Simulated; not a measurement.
# Angle-resolved view of monolayer VO2F, part 2 of 6

How far below the vacuum do the levels of monolayer VO2F lie, and where along the normal do they sit?

DFT, r2SCAN+U, plane-wave PAW, default files, scalar-relativistic (the session's first sound run).

So far. Step 2 (The crystal that the slab is cut from): The starting moments died away, so the state found is non-magnetic.

## Step 3: Relaxation

System of this step: VO2F. The cell holds 4 atoms: 1 F, 2 O and 1 V. Its edges and angles: a = 3.188 Å, b = 4.241 Å, c = 17.453 Å, α = 90.0°, β = 90.0°, γ = 90.0°. It derives from VO2F. How the cell was made: sheets cut from a layered crystal; 1 sheet. Regions: L1, 1 atom (1 F); L2, 2 atoms (1 V and 1 O); L3, 1 atom (1 O). Vacuum lies along c.

Levels and vacuum steps follow bond lengths, so the atoms are relaxed first. A dipole correction cancels the field between unlike faces. A dispersion term is on.

Contents of input.yaml:

```yaml
crystal:
  lattice:
    - [3.188488, 0.0, 0.0]
    - [0.0, 4.241158423, 0.0]
    - [0.0, 0.0, 17.453189806]
  atoms:
    - { symbol: F, position: [0.5, 0.632799561, 0.570279125] }
    - { symbol: O, position: [0.5, 0.156613603, 0.472418712] }
    - { symbol: V, position: [0.5, 0.538913727, 0.471772169], spin: 2.0 }
    - { symbol: O, position: [0.0, 0.644892567, 0.429720875] }
magnetization:
  spin_polarized: true
kpoints:
  mp_grid: { grid: [8, 6, 1] }
scf:
  occupations: { method: fermi_dirac, width: 0.02 }
  n_extra_bands: 8
hamiltonian:
  xc: r2scan
  pseudopotentials: { kind: paw }
  dispersion: d3bj
  hubbard: [{ species: V, l: d, u_eff: 1.6 }]
output:
  forces: true
  write_potential: true
  volumetric_format: []
efield:
  axis: 3
  dipole_correction: true
relax:
  f_tol: 0.03
  max_steps: 45
  cell: { fix: [c, alpha, beta] }
```

Started as:

```
$ dft run input.yaml --threads 2 --pin off --max-ram 4096MiB --backend cpu --events-out ev --progress --plain --runs-dir out
```

Numbers of over 12 decimals in the logs are rounded to 6 here.

The program printed:

```text
Warning: the engine holds no damping parameters fitted to this dispersion correction and functional, so the run takes those fitted to r2scan beside the three-body term, which d3bj leaves out (hamiltonian.dispersion, under Limitations)
[...]
Crystal: 4 atoms, lattice volume = 236.017 Å³
Basis set: ecut = 500 eV, 5967 PW (Γ), exchange–correlation on 96×128×512 points (64 copies of the dense FFT grid, shifted against one another)
Bands: 24, of which v1, the nominal top of the filled ones, is band 16 counted from 1 (15 counted from 0)
Symmetry: 2 space group operations
k-points: 20 of 48 (time reversal used)
[...]
Starting moments: Σ|m| = 2 μB on 1 of 4 sites
[...]
SCF iter   1: F=—  HF=-4869.455533 eV  |F-HF|=—  |Δ(HF+E_count)|=         —  Δρ=7.64e-2 (↑7.64e-2 ↓4.75e-2)  dr2=3.13e1  dr2_τ=5.13e-1  dr2_m=2.11e0  M=0.000 μB ∫|m|=0.539 μB  β_m=0.30  ethr=3.10e-3  p=-0.000 e·Å  D=-3.96e-8 V/Å  ΔV_dip=0.00 eV  dr2_dipole=1.86e-2  V_vac-E_F(+/−)=9.13/9.13 eV  ⟨swp⟩=6.2  Hψ=4553  notcnv=0
efield: sawtooth ramp at fractional position 0.9500 (placed from the atoms, in the widest stretch of the axis that holds none; the zero of the levels goes with the place), width 0.1000; the density the first Hamiltonian is built on has a dipole p = -0.000 e·Å; the dipole correction subtracts the counter field D = -3.96e-8 V/Å, which shifts the + side's vacuum level by +0.00 eV against the − side's; the planar-averaged density in the ramp window peaks in size at 3.2e-6 e/Å³
[...]
spin=Collinear: Resta preconditioning applied to the charge; magnetization (m = ρ↑ − ρ↓) channel mixes plain (no charge-response kernel on spin).
SCF iter   2: F=—  HF=-4864.973822 eV  |F-HF|=—  |Δ(HF+E_count)|=    4.48e0  Δρ=4.14e-2 (↑3.91e-2 ↓4.14e-2)  dr2=1.44e1  dr2_τ=5.37e-1  dr2_m=4.59e-1  M=0.000 μB ∫|m|=1.541 μB  β_m=0.30  ethr=3.10e-3  p=-0.053 e·Å  D=-4.08e-2 V/Å  ΔV_dip=0.71 eV  dr2_dipole=1.17e-2  V_vac-E_F(+/−)=9.75/9.04 eV  ⟨swp⟩=4.0  Hψ=2824  notcnv=0  defer=120  κ⁻¹=1.0e0(r=1)
[...]
SCF iter  25: F=-4864.357835 eV  HF=-4864.357835 eV  |F-HF|=1.82e-11  |Δ(HF+E_count)|=  2.82e-11  Δρ=1.22e-7 (↑1.22e-7 ↓1.19e-7)  dr2=7.51e-12  dr2_τ=8.38e-13  dr2_m=2.80e-11  M=0.000 μB ∫|m|=0.000 μB  ethr=1.00e-12  p=-0.125 e·Å  D=-9.57e-2 V/Å  ΔV_dip=1.67 eV  dr2_dipole=3.24e-14  V_vac-E_F(+/−)=8.19/6.52 eV  ⟨swp⟩=4.4  Hψ=3708  notcnv=0
[...]
SCF 1 converged in 25 iterations: F = -4864.357835 eV  dr2 = 7.51e-12
[...]
relax step   1: F+E_penalty+E_count = -4864.35783539 eV  Δ(F+E_penalty+E_count) = +0.000e0 eV  max|allowed force component| = 1.878e0 eV/Å  Δτ_max = 0.0000 Å  P = -2.045 GPa  Ω = 236.017 Å³  fix = [c, alpha, beta]  reactions: c -1.920 GPa; alpha +0.115 GPa/rad  (25 SCF iters, accepted)
Crystal: 4 atoms, lattice volume = 231.538 Å³
Basis set: ecut = 500 eV, 5907 PW (Γ), exchange–correlation on 96×128×512 points (64 copies of the dense FFT grid, shifted against one another)
[...]
Starting moments: Σ|m| = 2 μB on 1 of 4 sites; this step starts from the density that it was given
[...]
iter 1 solved again at ethr=5.85e-5 eV; its pass at ethr=3.10e-3 eV (dr2=1.87e-2 eV) is discarded
SCF iter   1: F=—  HF=-4864.421193 eV  |F-HF|=—  |Δ(HF+E_count)|=         —  Δρ=1.68e-3 (↑1.68e-3 ↓1.64e-3)  dr2=1.89e-2  dr2_τ=1.66e-2  dr2_m=2.27e-3  M=0.000 μB ∫|m|=0.014 μB  β_m=0.30  ethr=5.85e-5  p=-0.122 e·Å  D=-9.57e-2 V/Å  ΔV_dip=1.67 eV  dr2_dipole=1.27e-3  V_vac-E_F(+/−)=8.24/6.57 eV  ⟨swp⟩=2.6  Hψ=4866  notcnv=0
efield: sawtooth ramp at fractional position 0.9500 (handed on by an earlier solve), width 0.1000; the density the first Hamiltonian is built on has a dipole p = -0.122 e·Å; the dipole correction subtracts the counter field D = -9.57e-2 V/Å, which shifts the + side's vacuum level by +1.67 eV against the − side's; the planar-averaged density in the ramp window peaks in size at 2.9e-6 e/Å³
[...]
SCF iter   2: F=—  HF=-4864.443975 eV  |F-HF|=—  |Δ(HF+E_count)|=   2.28e-2  Δρ=1.13e-3 (↑1.07e-3 ↓1.13e-3)  dr2=3.96e-3  dr2_τ=1.24e-4  dr2_m=1.16e-3  M=0.000 μB ∫|m|=0.011 μB  β_m=0.30  ethr=5.85e-5  p=-0.112 e·Å  D=-8.74e-2 V/Å  ΔV_dip=1.52 eV  dr2_dipole=6.47e-7  V_vac-E_F(+/−)=8.07/6.55 eV  ⟨swp⟩=3.2  Hψ=1841  notcnv=0  κ⁻¹=1.0e0(r=1)
[...]
SCF iter  15: F=-4864.444577 eV  HF=-4864.444577 eV  |F-HF|=5.46e-12  |Δ(HF+E_count)|=  8.04e-10  Δρ=1.94e-7 (↑1.94e-7 ↓1.90e-7)  dr2=5.20e-11  dr2_τ=2.87e-12  dr2_m=5.81e-11  M=0.000 μB ∫|m|=0.000 μB  ethr=1.00e-12  p=-0.109 e·Å  D=-8.55e-2 V/Å  ΔV_dip=1.49 eV  dr2_dipole=6.52e-13  V_vac-E_F(+/−)=7.97/6.48 eV  ⟨swp⟩=5.0  Hψ=4434  notcnv=0
the starting moments were not kept: the SCF closed with an absolute magnetisation of 1.3e-5 μB, where they sum to 2 μB in size (1 site). That is at most 0.1 of that sum. Measured as dr2_m measures the in/out step, that magnetisation stands 9.0e-11 eV from none, at or under the dr2_threshold of 4.0e-7 eV: it is no larger than a step whose dr2_m would equal this threshold.
SCF 2 converged in 15 iterations: F = -4864.444577 eV  dr2 = 5.20e-11
relax step   2: F+E_penalty+E_count = -4864.44457705 eV  Δ(F+E_penalty+E_count) = -8.674e-2 eV  max|allowed force component| = 7.992e-1 eV/Å  Δτ_max = 0.0177 Å  P = -0.865 GPa  Ω = 231.538 Å³  energy of the carried Pulay correction = +7.289e-4 eV  fix = [c, alpha, beta]  reactions: c -0.790 GPa; alpha +0.056 GPa/rad  (15 SCF iters, dr2 threshold 4.00e-7 eV, accepted)
Crystal: 4 atoms, lattice volume = 228.114 Å³
Basis set: ecut = 500 eV, 5839 PW (Γ), exchange–correlation on 96×128×512 points (64 copies of the dense FFT grid, shifted against one another)
[...]
SCF iter  15: F=-4864.461201 eV  HF=-4864.461201 eV  |F-HF|=8.19e-12  |Δ(HF+E_count)|=  1.30e-10  Δρ=1.79e-7 (↑1.79e-7 ↓1.69e-7)  dr2=1.18e-11  dr2_τ=1.83e-12  dr2_m=5.66e-11  M=0.000 μB ∫|m|=0.000 μB  ethr=1.00e-12  p=-0.101 e·Å  D=-8.02e-2 V/Å  ΔV_dip=1.40 eV  dr2_dipole=4.81e-13  V_vac-E_F(+/−)=7.84/6.44 eV  ⟨swp⟩=4.5  Hψ=4136  notcnv=0
[...]
SCF 3 converged in 15 iterations: F = -4864.461201 eV  dr2 = 1.18e-11
[...]
basis re-selected at this cell: Δ(F+E_penalty+E_count) = +1.443e-3 eV, ΔP = +0.006 GPa vs the last step (what re-selecting the basis moved, of the pressure what is left beyond the Pulay correction that the steps carried, after the strain that the cell walked since its last selection, with what the two solves' SCF thresholds leave and, on support functions, any second-order correction that the steps lacked; it is no m [...]
WARN: The output density's exchange-correlation potential varies sharply where the density is thin. Do not read a vacuum level from v_tot or v_xc, or from such a field of the output density. On a cell that repeats whose density bears no net charge and no dipole along the vacuum's axis use v_es (v_loc + v_h of the components); under efield.dipole_correction with no amplitude use v_es + v_field, which holds any externa [...]
SCF converged after 8 iterations
Stability not checked: this state was not tested for a lower state beside it, because the mixer in use, unlike msr1, does not test its closes by its own steps (another_mixer; see scf.mixing.algorithm and scf.lower_state_search)
Magnetization: 0.0000 μB (16.0000 up, 16.0000 down)
Absolute magnetization: 0.0000 μB (∫|ρ↑−ρ↓|, with the PAW one-centre terms)
[...]
Per-site moments (μB) at R_I (Å): [(-1.532977250073805e-8, 0.708873), (-5.283254346548356e-7, 0.652848), (6.426994613160929e-7, 0.652848), (-4.3931096395712995e-7, 0.735787)]
Free energy (F): -4864.460339 eV
[...]
Internal energy: -4864.460339 eV  (E = F + TS)
E sigma→0 (E₀):  -4864.460339 eV
Fermi energy:    -4.547854 eV
Dipole field:    D = -0.080211 V/Å  (p = -0.101095 e·Å, saw-weighted, corrected)
Work function:   Φ+ = 7.8503 eV   Φ− = 6.4504 eV
Levels:          The Fermi level and band energies are counted from a zero that moves with the ramp; work functions are not
[...]
--- Forces (eV/Å), atoms counted from 1 ---
  atom   1  F      0.00000000     0.00050553     0.00117249
  atom   2  O      0.00000000     0.00195671     0.00091706
  atom   3  V      0.00000000    -0.00358127     0.00136403
  atom   4  O      0.00000000     0.00133807    -0.00345230
  max |Σ_I F_I| component: 2.19e-4 eV/Å
--- Stress (GPa, compression-positive) ---
        0.007306       0.000000       0.000000
        0.000000       0.002670      -0.000095
        0.000000      -0.000103       0.001494
  P = ⅓ Tr σ = 0.0038 GPa (0.038 kbar)
--- Band table (eV; the first three rows and the last of 40) ---
  k-point 0 ↑: bands = [... 12 lower, -8.3136, -7.7475, -7.1945, -7.0350, -2.5985, -2.0628, -0.4339, 0.0236, ... 4 higher]
  k-point 1 ↑: bands = [... 12 lower, -8.4739, -7.5833, -7.1875, -6.8076, -2.5030, -2.0146, -0.4026, 0.2454, ... 4 higher]
  k-point 2 ↑: bands = [... 12 lower, -8.5220, -7.4920, -7.1749, -6.5035, -2.3090, -1.9179, -0.3656, 0.2253, ... 4 higher]
  k-point 19 ↓: bands = [... 12 lower, -8.7757, -7.2360, -7.0400, -6.1713, -2.8097, -2.7032, -1.4673, -1.0757, ... 4 higher]
Occupation matrices written to <dir>
--- The result so far, ahead of a search for a lower minimum behind the relaxation; the run's own can be another ---
--- Relaxed structure (6 steps of the walk, 6 accepted, 1 SCFs on fresh bases) ---
  F+E_penalty+E_count = -4864.46033948 eV   max|allowed force component| = 3.636e-3 eV/Å   (the final SCF, on the basis selected at the relaxed cell)
  cell:  # Å, volume = 228.0640 Å³
    - [3.125649, -5.0520800704083125e-18, 0]
    - [-6.7200102193524484e-18, 4.180630, 0]
    - [0, 0, 17.453189806]
  atoms:
    - { symbol: F, position: [0.5, 0.634684, 0.568428] }
    - { symbol: O, position: [0.5, 0.159351, 0.472889] }
    - { symbol: V, position: [0.5, 0.537920, 0.472733] }
    - { symbol: O, position: [-2.8077431276954584e-19, 0.641264, 0.430141] }
--- Search for a lower minimum behind the relaxation: the rows below count on from the relaxation's ---
SCF iter   1: F=-4844.916858 eV  HF=-4869.104075 eV  |F-HF|=2.42e1  |Δ(HF+E_count)|=         —  Δρ=7.98e-2 (↑7.98e-2 ↓4.82e-2)  dr2=2.90e1  dr2_τ=5.44e-1  dr2_m=2.70e0  M=0.000 μB ∫|m|=0.523 μB  β_m=0.30  ethr=3.10e-3  p=-0.000 e·Å  D=-5.81e-8 V/Å  ΔV_dip=0.00 eV  dr2_dipole=6.87e-3  V_vac-E_F(+/−)=9.25/9.25 eV  ⟨swp⟩=6.1  Hψ=4724  notcnv=0
efield: sawtooth ramp at fractional position 0.9500 (set: `efield.ramp_position`, or a place that a band, a saddle search or an elastic batch's reference lends), width 0.1000; the density the first Hamiltonian is built on has a dipole p = -0.000 e·Å; the dipole correction subtracts the counter field D = -5.81e-8 V/Å, which shifts the + side's vacuum level by +0.00 eV against the − side's; the planar-averaged density in the ramp window peaks in size at 3.5e-6 e/Å³
[...]
SCF iter   2: F=-4857.167171 eV  HF=-4864.652246 eV  |F-HF|=7.49e0  |Δ(HF+E_count)|=    4.45e0  Δρ=4.10e-2 (↑2.99e-2 ↓4.10e-2)  dr2=9.24e0  dr2_τ=4.27e-1  dr2_m=6.74e-1  M=0.000 μB ∫|m|=1.319 μB  β_m=0.30  ethr=3.10e-3  p=-0.034 e·Å  D=-2.70e-2 V/Å  ΔV_dip=0.47 eV  dr2_dipole=1.05e-2  V_vac-E_F(+/−)=9.56/9.09 eV  ⟨swp⟩=4.0  Hψ=2800  notcnv=0  defer=120  κ⁻¹=1.0e0(r=1)
[...]
SCF iter  24: F=-4864.460339 eV  HF=-4864.460339 eV  |F-HF|=1.64e-11  |Δ(HF+E_count)|=  3.82e-11  Δρ=7.11e-8 (↑6.53e-8 ↓7.11e-8)  dr2=1.51e-12  dr2_τ=3.12e-13  dr2_m=9.20e-12  M=0.000 μB ∫|m|=0.000 μB  ethr=1.00e-12  p=-0.101 e·Å  D=-8.02e-2 V/Å  ΔV_dip=1.40 eV  dr2_dipole=2.71e-15  V_vac-E_F(+/−)=7.85/6.45 eV  ⟨swp⟩=1.0  Hψ=1960  notcnv=0
SCF 1 converged in 24 iterations: F = -4864.460339 eV  dr2 = 1.51e-12
SCF converged after 8 iterations
[...]
Magnetization: 0.0000 μB (16.0000 up, 16.0000 down)
Absolute magnetization: 0.0000 μB (∫|ρ↑−ρ↓|, with the PAW one-centre terms)
[...]
Per-site moments (μB) at R_I (Å): [(-1.532977250073805e-8, 0.708873), (-5.283254346548356e-7, 0.652848), (6.426994613160929e-7, 0.652848), (-4.3931096395712995e-7, 0.735787)]
Free energy (F): -4864.460339 eV
[...]
Internal energy: -4864.460339 eV  (E = F + TS)
E sigma→0 (E₀):  -4864.460339 eV
Fermi energy:    -4.547854 eV
Dipole field:    D = -0.080211 V/Å  (p = -0.101095 e·Å, saw-weighted, corrected)
Work function:   Φ+ = 7.8503 eV   Φ− = 6.4504 eV
[...]
--- Forces (eV/Å), atoms counted from 1 ---
  atom   1  F      0.00000000     0.00050553     0.00117249
  atom   2  O      0.00000000     0.00195671     0.00091706
  atom   3  V      0.00000000    -0.00358127     0.00136403
  atom   4  O      0.00000000     0.00133807    -0.00345230
  max |Σ_I F_I| component: 2.19e-4 eV/Å
--- Stress (GPa, compression-positive) ---
        0.007306       0.000000       0.000000
        0.000000       0.002670      -0.000095
        0.000000      -0.000103       0.001494
  P = ⅓ Tr σ = 0.0038 GPa (0.038 kbar)
--- Band table (eV; the first three rows and the last of 40) ---
  k-point 0 ↑: bands = [... 12 lower, -8.3136, -7.7475, -7.1945, -7.0350, -2.5985, -2.0628, -0.4339, 0.0236, ... 4 higher]
  k-point 1 ↑: bands = [... 12 lower, -8.4739, -7.5833, -7.1875, -6.8076, -2.5030, -2.0146, -0.4026, 0.2454, ... 4 higher]
  k-point 2 ↑: bands = [... 12 lower, -8.5220, -7.4920, -7.1749, -6.5035, -2.3090, -1.9179, -0.3656, 0.2253, ... 4 higher]
  k-point 19 ↓: bands = [... 12 lower, -8.7757, -7.2360, -7.0400, -6.1713, -2.8097, -2.7032, -1.4673, -1.0757, ... 4 higher]
--- Relaxed structure (6 steps of the walk, 6 accepted, 1 SCFs on fresh bases) ---
[...]
cell:  # Å, volume = 228.0640 Å³
    - [3.125649, -5.0520800704083125e-18, 0]
    - [-6.7200102193524484e-18, 4.180630, 0]
    - [0, 0, 17.453189806]
  atoms:
    - { symbol: F, position: [0.5, 0.634684, 0.568428] }
    - { symbol: O, position: [0.5, 0.159351, 0.472889] }
    - { symbol: V, position: [0.5, 0.537920, 0.472733] }
    - { symbol: O, position: [-2.8077431276954584e-19, 0.641264, 0.430141] }
```

Run time: 2.9 min. Hardware: 2 threads of Intel Xeon 6975P-C (Granite Rapids), shared host; peak memory 1.1 GiB.

The steps of the relaxation:

```
step  energy less that of the first step (eV)  largest force component (eV/Å)  pressure (GPa)  volume (Å³)
   1                                   0.0000                          1.8782           -2.04       236.02
   2                                  -0.0867                          0.7992           -0.86       231.54
   3                                  -0.1034                          0.0907            0.09       228.11
   4                                  -0.1038                          0.0325            0.01       228.08
   5                                  -0.1039                          0.0671           -0.01       228.09
   6                                  -0.1039                          0.0036            0.00       228.06
  7*                                  -0.1025                          0.0036            0.00       228.06
  7*                                  -0.1025                          0.0036            0.00       228.06
```

Relaxation steps marked * repeat the geometry before them on a plane-wave basis chosen anew for their cell, so energy and pressure can jump there.

The run keeps the 2 symmetry operations that it works with, so distortions that break them were not tested.

```
cell as run  before  after  change
      a (Å)   3.188  3.126  -2.0 %
      b (Å)   4.241  4.181  -1.4 %
```

The atoms that moved most (Å, along periodic axes as changes of fractional coordinates times the final cell, across vacuum about the mean position):

```
atom     dx      dy      dz  length
  F1  0.000   0.008  -0.032   0.033
  V3  0.000  -0.004   0.017   0.017
  O4  0.000  -0.015   0.007   0.017
  O2  0.000   0.011   0.008   0.014
```

The relaxed structure:

```xyz
4
Lattice="3.1256 0.0000 0.0000 0.0000 4.1806 0.0000 0.0000 0.0000 17.4532" Properties=species:S:1:pos:R:3
F     1.5628    2.6534    9.9209
O     1.5628    0.6662    8.2534
V     1.5628    2.2488    8.2507
O     0.0000    2.6809    7.5073
```

Numbers from this step:

| Quantity | Value |
| --- | --- |
| free energy | -4864.4603 eV |
| Fermi energy | -4.548 eV |
| pressure | 0.003823 GPa |
| gap on the k-mesh | 2.983 eV |
| ionisation potential, upper face | 9.348 eV |
| upper vacuum level less the lowest empty level (Kohn–Sham affinity) | 6.366 eV |
| ionisation potential, lower face | 7.949 eV |

The relaxation ends with a largest force component of 0.0036 eV/Å. No moment survives the cycle: this start ends non-magnetic.

(Continued in part 3 of 6.)

[Logs are printed without paths, hosts, clocks, repeated set-up lines and the standing remarks that a program may print on its own settings, such as how far it seeks lower states.]

[Hosts, paths, dates, database ids (printed as entryN), source tags and the programs' standing remarks are cut or masked in the printed files.]

[Maps of the electrostatic potential energy from the program leave out the sawtooth potential of an applied field or a dipole correction, so their vacuum need not be flat; work functions include it.]
